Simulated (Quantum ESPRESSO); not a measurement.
# SrO: pressure against volume, fitted and tested on a withheld row

The database entry behind the starting cell differs from later determinations by our own check (about 0.5 % short), so it need not match the best structure at ambient conditions.

System: SrO, 1 Sr and 1 O in the cell, space group Fm-3m. From the study “SrO (Fm-3m): phonon deformation potentials, worked out”.

Method: DFT PBE, scalar-relativistic, plane waves, PseudoDojo norm-conserving pseudopotentials (Quantum ESPRESSO 7.5). Settings shared by all rows: cutoff 92 Ry, 8×8×8 k-mesh, fixed occupations, SCF threshold 1.00e-12 Ry.

Each row is one run; the cell is scaled evenly and the fractional positions agree within 0.0002.

The table, with one value held back (times on 4 MPI ranks of Arm Neoverse V1, shared host):

| volume (Å³/atom) | pressure (GPa) | time |
| --- | --- | --- |
| 16.438 | 6.03 | 8.8 s |
| 16.962 | ? | 8 s |
| 17.487 | 0.00 | 8.3 s |
| 18.011 | -2.34 | 9.2 s |
| 18.536 | -4.33 | 11 s |

Q: Fit the rows given and predict the pressure at volume = 16.962 Å³/atom.

**Law.** The bulk modulus is B = −dP/d ln V, and it changes with volume, so the pressure is fitted as a parabola in u = ln(V/17.487). In symbols, P = c0 + c1 u + c2 u², with pressure in GPa.

**Fit.** Least squares on 4 rows gives c0 = 0.0077269, c1 = -85.5151 and c2 = 190.996.

| volume (Å³/atom) | u | computed | fit | computed − fit |
| --- | --- | --- | --- | --- |
| 16.438 | -0.061862 | 6.03 | 6.029 | 0.001 |
| 17.487 | 0 | 0.00 | 0.008 | -0.008 |
| 18.011 | 0.029525 | -2.34 | -2.351 | 0.011 |
| 18.536 | 0.058257 | -4.33 | -4.326 | -0.004 |

At V = 17.487, where u = 0, the slope gives B = −dP/d ln V = 85.5 GPa. The fit crosses zero pressure at u = 9.0e-5, V = 17.49 Å³/atom.

**Prediction.** At volume = 16.962 Å³/atom, u = -0.030482, so the law predicts 2.792 GPa. The computed value is 2.77 GPa, 0.022 below the prediction (0.8 % of it). The row lies between fitted rows, so this is an interpolation.

[Hosts, paths, dates, database ids (printed as entryN), source tags and the programs' standing remarks are cut or masked in the printed files.]
